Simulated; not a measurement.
## Lattice dynamics of LaHg (Pm-3m)

How does LaHg (Pm-3m) vibrate, and is this structure a minimum?

Main program and level: unnamed code; DFT PBEsol, scalar-relativistic, plane waves, PAW; PAW set soft_1.

Report form: the programs' logs are mostly left out.

### 1. The structure

It takes space group Pm-3m (No. 221, cubic). Conventional cell: a = 3.864 Å, b = 3.864 Å, c = 3.864 Å, α = 90.00°, β = 90.00°, γ = 90.00°. Nearest to La lie 8 Hg at 3.35 Å. Nearest to Hg lie 8 La at 3.35 Å. Farther neighbours are not listed.

As a file:

```cif
data_structure
_symmetry_space_group_name_H-M 'P 1'
_symmetry_Int_Tables_number 1
_cell_length_a 3.8640
_cell_length_b 3.8640
_cell_length_c 3.8640
_cell_angle_alpha 90.000
_cell_angle_beta 90.000
_cell_angle_gamma 90.000
_cell_volume 57.69
loop_
_atom_site_label
_atom_site_type_symbol
_atom_site_fract_x
_atom_site_fract_y
_atom_site_fract_z
_atom_site_occupancy
La1 La 0.50000 0.50000 0.50000 1
Hg2 Hg 0.00000 0.00000 0.00000 1
```

### 2. Relaxation

Harmonic phonons are second derivatives at a point where the forces vanish, and they are wanted at zero stress, so atoms and cell are relaxed first.

Contents of input.yaml:

```yaml
crystal:
  lattice:
    - [3.864, 0.0, 0.0]
    - [0.0, 3.864, 0.0]
    - [0.0, 0.0, 3.864]
  atoms:
    - { symbol: La, position: [0.5, 0.5, 0.5] }
    - { symbol: Hg, position: [0.0, 0.0, 0.0] }
kpoints:
  mp_grid: { grid: [12, 12, 12] }
hamiltonian:
  xc: pbesol
  pseudopotentials: { kind: paw, paw: { folder: soft_1 }, xc_functional: pbe }
scf:
  occupations: { method: gaussian, width: 0.1 }
output:
  forces: true
  stress: true
  eigenvalues: true
  write_density: true
  write_potential: true
  elf: true
  volumetric_format: npy
relax:
  adjacent_minimum: "off"
  f_tol: 0.005
  max_steps: 80
  cell: { stress_tol: 0.05 }
```

Started as:

```console
> dft run input.yaml --threads 4 --pin off --max-ram 10240MiB --backend cpu --events-out ev --progress --plain --runs-dir out
```

The job ended after 4.1 s (4 threads of AMD EPYC 9R14 (Zen 4), shared host; peak memory 0.52 GiB; 15 s of CPU time).

Step by step:

```csv
step,energy less that of the first step (eV),largest force component (eV/Å),pressure (GPa),volume (Å³)
1,0.0000,0.0000,-1.20,57.69
2,-0.0045,0.0000,0.41,56.06
3,-0.0049,0.0000,-0.02,56.46
4*,-0.0047,0.0000,-0.02,56.46
```

Relaxation steps marked * repeat the geometry before them on a plane-wave basis chosen anew for their cell, so energy and pressure can jump there.

The run keeps the 48 symmetry operations that it works with, so distortions that break them were not tested.

```csv
"conventional cell, symmetrised",before,after,change
a (Å),3.864,3.836,-0.7 %
b (Å),3.864,3.836,-0.7 %
c (Å),3.864,3.836,-0.7 %
volume (Å³/atom),28.85,28.23,-2.1 %
```

The relaxed structure:

```xyz
2
Lattice="3.8364 0.0000 0.0000 0.0000 3.8364 0.0000 0.0000 0.0000 3.8364" Properties=species:S:1:pos:R:3 pbc="T T T"
La    1.9182    1.9182    1.9182
Hg    0.0000    0.0000    0.0000
```

This step gave:

```
pressure          : -0.01606 GPa
volume per atom   : 28.23 Å³
gap on the k-mesh : 0 eV
```

Valence density in the ac plane at fractional y = 0.500, with atoms of La within 0.2 Å of it. It is the smooth field of the valence electrons, not physical close to the nuclei.

Ten even steps from '_' (0.1 e/Å³) to '@' (1.8 e/Å³), each cell a mean:
```
____________________________
____________________________
__________..::::::..________
________::==++**++--..______
______..==##%%%%%%**--..____
______::**@@@@@@@@%%++::____
______--##@@@@@@@@%%**::____
______::**@@@@@@@@%%++::____
______::==%%@@@@@@##==..____
______..::==**##**==::______
________..::::--::..________
____________________________
____________________________
____________________________
```
Columns run along a (3.8 Å), rows up along c (3.8 Å). Atoms in or near the plane, at fractional coordinates: La at (0.50, 0.50).

Electrostatic potential energy in the ac plane at fractional y = 0.500, with atoms of La within 0.2 Å of it. With pseudopotentials it is smooth inside the atoms' cores, unlike the true potential.

Values in eV, 14 rows by 14 columns, each cell a mean:
```
 17  17  16  16  15  14  13  13  13  14  15  16  17  17
 17  16  16  14  13  11  10   9  10  12  13  15  16  17
 16  16  14  12   9   5   1   0   2   6  10  13  15  16
 15  15  12   9   2  -8 -15 -18 -14  -5   4  10  13  15
 14  14  10   4  -9 -23 -27 -27 -27 -19  -5   6  12  14
 14  13   8  -2 -19 -27 -18 -11 -21 -27 -14   2  10  13
 13  12   7  -4 -23 -24  -6   5 -11 -27 -18   0   9  13
 14  12   8  -2 -20 -26 -14  -6 -18 -27 -15   1  10  13
 14  13  10   2 -13 -26 -26 -24 -27 -23  -8   5  11  14
 15  14  12   7  -1 -13 -20 -23 -19  -9   2   9  13  15
 16  15  14  11   7   2  -2  -4  -2   4   9  12  14  16
 17  16  15  14  12  10   8   7   8  10  12  14  16  16
 17  17  16  15  14  13  12  12  13  14  15  16  16  17
 17  17  17  16  15  14  14  13  14  14  15  16  17  17
```
Columns run along a (3.8 Å; values clipped at the 3rd and 97th percentile), rows up along c (3.8 Å). Atoms in or near the plane, at fractional coordinates: La at (0.50, 0.50).

ELF in the ac plane at fractional y = 0.500, with atoms of La within 0.2 Å of it. It is the smooth field of the valence electrons, not physical close to the nuclei.

Values, 14 rows by 14 columns, each cell a mean:
```
0.29 0.28 0.26 0.21 0.15 0.11 0.10 0.09 0.10 0.12 0.17 0.23 0.27 0.29
0.28 0.26 0.21 0.15 0.12 0.14 0.18 0.20 0.17 0.13 0.13 0.17 0.23 0.27
0.25 0.21 0.15 0.14 0.24 0.42 0.55 0.59 0.53 0.36 0.20 0.13 0.17 0.23
0.19 0.15 0.13 0.25 0.53 0.74 0.80 0.82 0.80 0.69 0.44 0.20 0.13 0.17
0.14 0.12 0.18 0.46 0.75 0.81 0.75 0.71 0.77 0.81 0.69 0.36 0.13 0.12
0.10 0.10 0.26 0.64 0.81 0.70 0.39 0.25 0.47 0.77 0.80 0.53 0.17 0.10
0.09 0.10 0.30 0.69 0.81 0.59 0.16 0.04 0.25 0.71 0.82 0.59 0.20 0.09
0.10 0.10 0.28 0.66 0.81 0.66 0.30 0.16 0.39 0.75 0.80 0.55 0.18 0.10
0.12 0.11 0.20 0.53 0.78 0.79 0.66 0.59 0.70 0.81 0.74 0.42 0.14 0.11
0.18 0.14 0.14 0.31 0.61 0.78 0.81 0.81 0.81 0.75 0.53 0.24 0.12 0.15
0.24 0.20 0.14 0.15 0.31 0.53 0.66 0.69 0.64 0.46 0.25 0.14 0.15 0.21
0.28 0.25 0.19 0.14 0.14 0.20 0.28 0.30 0.26 0.18 0.13 0.15 0.21 0.26
0.29 0.28 0.25 0.20 0.14 0.11 0.10 0.10 0.10 0.12 0.15 0.21 0.26 0.28
0.29 0.29 0.28 0.24 0.18 0.12 0.10 0.09 0.10 0.14 0.19 0.25 0.28 0.29
```
Columns run along a (3.8 Å), rows up along c (3.8 Å). Atoms in or near the plane, at fractional coordinates: La at (0.50, 0.50).

In this step the volume went from 28.85 to 28.23 Å³/atom.

### 3. Tight relaxation

Phonons need a cell at rest on their own settings, so the relaxation is repeated with tight tolerances on forces and stress on the k mesh and occupations of the first response run.

input.yaml, the sections that differ from step 2:

```yaml
crystal:
  lattice:
    - [3.836386976, 0.0, 0.0]
    - [0.0, 3.836386976, 0.0]
    - [0.0, 0.0, 3.836386976]
  atoms:
    - { symbol: La, position: [0.5, 0.5, 0.5] }
    - { symbol: Hg, position: [0.0, 0.0, 0.0] }
scf:
  occupations: { method: methfessel_paxton, width: 0.2 }
output:
  forces: true
  stress: true
  eigenvalues: true
relax:
  adjacent_minimum: "off"
  f_tol: 0.001
  max_steps: 60
  cell: { stress_tol: 0.01 }
# kpoints, hamiltonian: as in step 2
```

Run time: 2.4 s. Hardware: 4 threads; peak memory 0.51 GiB.

Little changed from the start: no atom moved by 0.005 Å and no cell edge by 0.1 %.

This step gave:

| Item | Value |
| --- | --- |
| pressure | -0.007483 GPa |

The forces vanish by symmetry and the pressure is -0.007 GPa, within the tolerances set. The cell now holds 28.23 Å³/atom.

### 4. Linear response at the zone centre

The zone centre comes first: it holds the modes that light can see, as far as symmetry allows. No field response is asked, since the mesh shows no gap.

Changes to input.yaml since step 3:

```diff
@@ -16,9 +16,4 @@
 output:
-  forces: true
-  stress: true
   eigenvalues: true
-relax:
-  adjacent_minimum: "off"
-  f_tol: 0.001
-  max_steps: 60
-  cell: { stress_tol: 0.01 }
+phonons:
+  method: dfpt
```

It took 13 s on 4 threads; peak memory 1.1 GiB; 48 s of CPU time.

This step gave:

- sum-rule residual before enforcement: 5.54e-5 eV/Å²
- point group: m-3m
- highest optical mode at the zone centre (no LO-TO term): 80.63 cm⁻¹
- lowest optical zone-centre mode: 80.63 cm⁻¹

Patterns of degenerate modes are one choice out of their space. The modes at Γ (shares of kinetic energy by element, %):

```
mode  frequency (cm⁻¹)  symmetry  La %  Hg %
   1               0.0  acoustic    41    59
   2               0.0  acoustic    41    59
   3               0.0  acoustic    41    59
   4              80.6       T1u    59    41
   5              80.6       T1u    59    41
   6              80.6       T1u    59    41
```

Displacements in mode 6 (80.6 cm⁻¹), the largest set to 1:
```
La1  0.00  0.15  1.00
Hg2  0.00 -0.10 -0.69
```

Before it was imposed, the acoustic sum rule was missed by 5.5e-5 eV/Å². Small misses are needed for a sound result but don't prove that mesh and cutoff are converged. The lowest optical mode is real, 80.6 cm⁻¹.

### 5. The dispersion

Stability and thermal properties need the whole zone. Linear response on a 4×4×4 q mesh gives force constants as far as a supercell of that size would.

Changes to input.yaml since step 4:

```diff
@@ -19 +19,8 @@
   method: dfpt
+  qmesh: [4, 4, 4]
+  temperatures: { t_max: 1000, t_step: 50 }
+  qpath:
+    path:
+      - [[0.0, 0.0, 0.0], [0.0, 0.5, 0.0], [0.5, 0.5, 0.0], [0.0, 0.0, 0.0], [0.5, 0.5, 0.5], [0.0, 0.5, 0.0]]
+      - [[0.5, 0.5, 0.5], [0.5, 0.5, 0.0]]
+    npoints: 10
```

The job ended after 5.7 min (4 threads; peak memory 3.6 GiB).

Numbers from this step:

- sum-rule residual before enforcement: 4.69e-5 eV/Å²
- lowest frequency on the path: -25.08 cm⁻¹
- highest frequency on the path or at a solved wavevector: 107.8 cm⁻¹
- lowest mode on the q mesh (acoustic modes at Γ apart): -25.08 cm⁻¹

Frequencies (cm⁻¹) solved at each irreducible wavevector; negative means imaginary. Frequencies by wavevector, by row:

```
q in reciprocal lattice units  star  mode 1  mode 2  mode 3  mode 4  mode 5  mode 6
                        0 0 0     1       0       0       0    80.6    80.6    80.6
                     0 0 0.25     6    33.2    33.2    47.8    77.5    77.5    85.7
                     0 0 -0.5     3    53.8    53.8    64.5    71.8    71.8    89.8
                  0 0.25 0.25    12    14.9    40.9    56.2    71.7    85.7      89
                  0 0.25 -0.5    12    29.4    37.2    54.5    63.4    94.2     100
                  0 -0.5 -0.5     3   -25.1   -25.1    51.6    57.6   103.5   103.5
               0.25 0.25 0.25     8    38.9    38.9    43.5    88.2    88.2    88.3
               0.25 0.25 -0.5    12    19.2    40.9    53.6    85.6    90.8     102
               0.25 -0.5 -0.5     6    34.7    34.7    56.8    75.4   106.7   106.7
               -0.5 -0.5 -0.5     1      57      57      57   107.8   107.8   107.8
```

Interpolated from a 4×4×4 q mesh. Phonon branches along the path, in cm⁻¹:

```csv
point,branch 1,branch 2,branch 3,branch 4,branch 5,branch 6
Γ,0,0,0,81,81,81
halfway,33,33,48,78,78,86
X,54,54,64,72,72,90
halfway,29,37,54,63,94,100
M,-25,-25,52,58,104,104
halfway,15,41,56,72,86,89
Γ,0,0,0,81,81,81
halfway,39,39,44,88,88,88
R,57,57,57,108,108,108
halfway,19,41,54,86,91,102
X,54,54,64,72,72,90
jump to R,57,57,57,108,108,108
halfway,35,35,57,75,107,107
M,-25,-25,52,58,104,104
```

Tetrahedra on a 16×16×16 mesh, mean over bins of 2 cm-1. Interpolated from a 4×4×4 q mesh. Table of phonon density of states by wavenumber; read off at these points:

| wavenumber (cm⁻¹) | phonon density of states (1/cm⁻¹/cell) |
| --- | --- |
| -25.0 | 9.0e-5 |
| -19.0 | 0.00409 |
| -13.0 | 0.00347 |
| -5.0 | 0.00371 |
| 1.0 | 0.00435 |
| 7.0 | 0.00645 |
| 13.0 | 0.0147 |
| 19.0 | 0.0377 |
| 27.0 | 0.0581 |
| 33.0 | 0.049 |
| 39.0 | 0.0644 |
| 41.0 | 0.0761 |
| 45.0 | 0.0566 |
| 51.0 | 0.106 |
| 53.0 | 0.188 |
| 57.0 | 0.0642 |
| 65.0 | 0.0207 |
| 71.0 | 0.0405 |
| 77.0 | 0.0880 |
| 83.0 | 0.0681 |
| 89.0 | 0.0713 |
| 97.0 | 0.0817 |
| 101.0 | 0.0988 |
| 103.0 | 0.0972 |
| 109.0 | 0 |

Phonopy on the run's constants, 15x15x15 mesh, Gaussian sigma 2.0 cm-1. Interpolated from a 4×4×4 q mesh. Partial phonon density of states against wavenumber; read off at these points; values in 1/cm⁻¹/cell:

```
wavenumber (cm⁻¹)       Hg       La
            -30.0   1.5e-5   5.0e-6
            -25.0   9.7e-4   3.5e-4
            -20.0  0.00437  0.00157
            -15.0  0.00256   9.1e-4
            -10.0  0.00222   7.8e-4
             -5.0  0.00184   6.5e-4
              0.0  0.00362  0.00125
              5.0  0.00709  0.00266
             10.0  0.00448  0.00220
             15.0   0.0122  0.00602
             20.0   0.0294   0.0137
             25.0   0.0382   0.0168
             30.0   0.0381   0.0156
             35.0   0.0353   0.0127
             40.0   0.0511   0.0148
             45.0   0.0508   0.0128
             50.0   0.0824   0.0103
             53.2    0.122  0.00769
             55.0    0.104  0.00547
             60.0   0.0164   0.0128
             65.0  0.00323   0.0187
             70.0  0.00619   0.0306
             75.0   0.0150   0.0532
             80.0   0.0200   0.0618
             85.0   0.0154   0.0523
             90.0   0.0142   0.0596
             95.0   0.0143   0.0661
            100.0   0.0168   0.0724
            101.8   0.0175   0.0753
            105.0   0.0103   0.0472
            110.0   5.2e-4  0.00433
            115.0        0   4.4e-6
```

Second derivatives of the energy by pair, one row for each kind of neighbour of each atom listed. Each entry sums the pair over the periodic images of the supercell that the q mesh stands for, and in a polar crystal it holds the long-range dipole part too. Force constants by pair, by row:

```
atom  neighbour  distance (Å)  third of the trace (eV/Å²)  along the pair's line (eV/Å²)
 La1     itself             0                       3.312                              –
 La1         Hg         3.322                     -0.2363                         -0.977
 La1         La         3.836                     -0.2304                        -0.6277
 La1         La         5.425                      0.0292                         0.0446
 La1         Hg         6.362                     -0.0064                          0.003
 La1         La         6.645                     -0.0599                        -0.1739
 Hg2     itself             0                       2.191                              –
 Hg2         La         3.322                     -0.2363                         -0.977
 Hg2         Hg         3.836                      0.0037                        -0.0202
 Hg2         Hg         5.425                      0.0078                        -0.0336
 Hg2         La         6.362                     -0.0064                          0.003
 Hg2         Hg         6.645                     -0.0347                        -0.0528
```

Symmetry leaves 10 wavevectors to solve. The lowest mode among them, the acoustic zeros apart, lies at q = (0, -0.5, -0.5) and is imaginary, 25.1i cm⁻¹, so the energy falls along it.

### 6. Summary of results

| Property | Result |
| --- | --- |
| space group after relaxation (within 0.01 Å) | Pm-3m |
| volume per atom | 28.2 Å³ |
| electronic character | no gap on this mesh |
| highest optical mode at the zone centre (no LO-TO term) | 80.6 cm⁻¹ |
| lowest optical zone-centre mode | 80.6 cm⁻¹ |
| lowest mode on the q mesh (acoustic modes at Γ apart) | -25.1 cm⁻¹ |
| highest frequency on the path or at a solved wavevector | 108 cm⁻¹ |
| imaginary modes on the 4×4×4 q mesh | yes |

In words: Modes are clearly imaginary (beyond 10i cm⁻¹) at 1 of the 10 irreducible wavevectors, most at q = (0, -0.5, -0.5) (25.1i cm⁻¹), so this structure is not a minimum of the energy. The optical modes at Γ form one degenerate level at 81 cm⁻¹. With no gap, or one that is small against the smearing, the frequencies hang on the k mesh and the smearing, most of all near Kohn anomalies. The phonon runs are without spin polarisation, although the cell has an odd electron count. Spin-orbit coupling is left out, which can matter for the heavy elements here. The PAW files were made for PBE and serve the other functionals too. These are harmonic frequencies at zero temperature: anharmonic shifts, linewidths and thermal expansion are left out.

[Logs are printed without paths, hosts, clocks, repeated set-up lines and the standing remarks that a program may print on its own settings, such as how far it seeks lower states.]

[Hosts, paths, dates, database ids (printed as entryN), source tags and the programs' standing remarks are cut or masked in the printed files.]
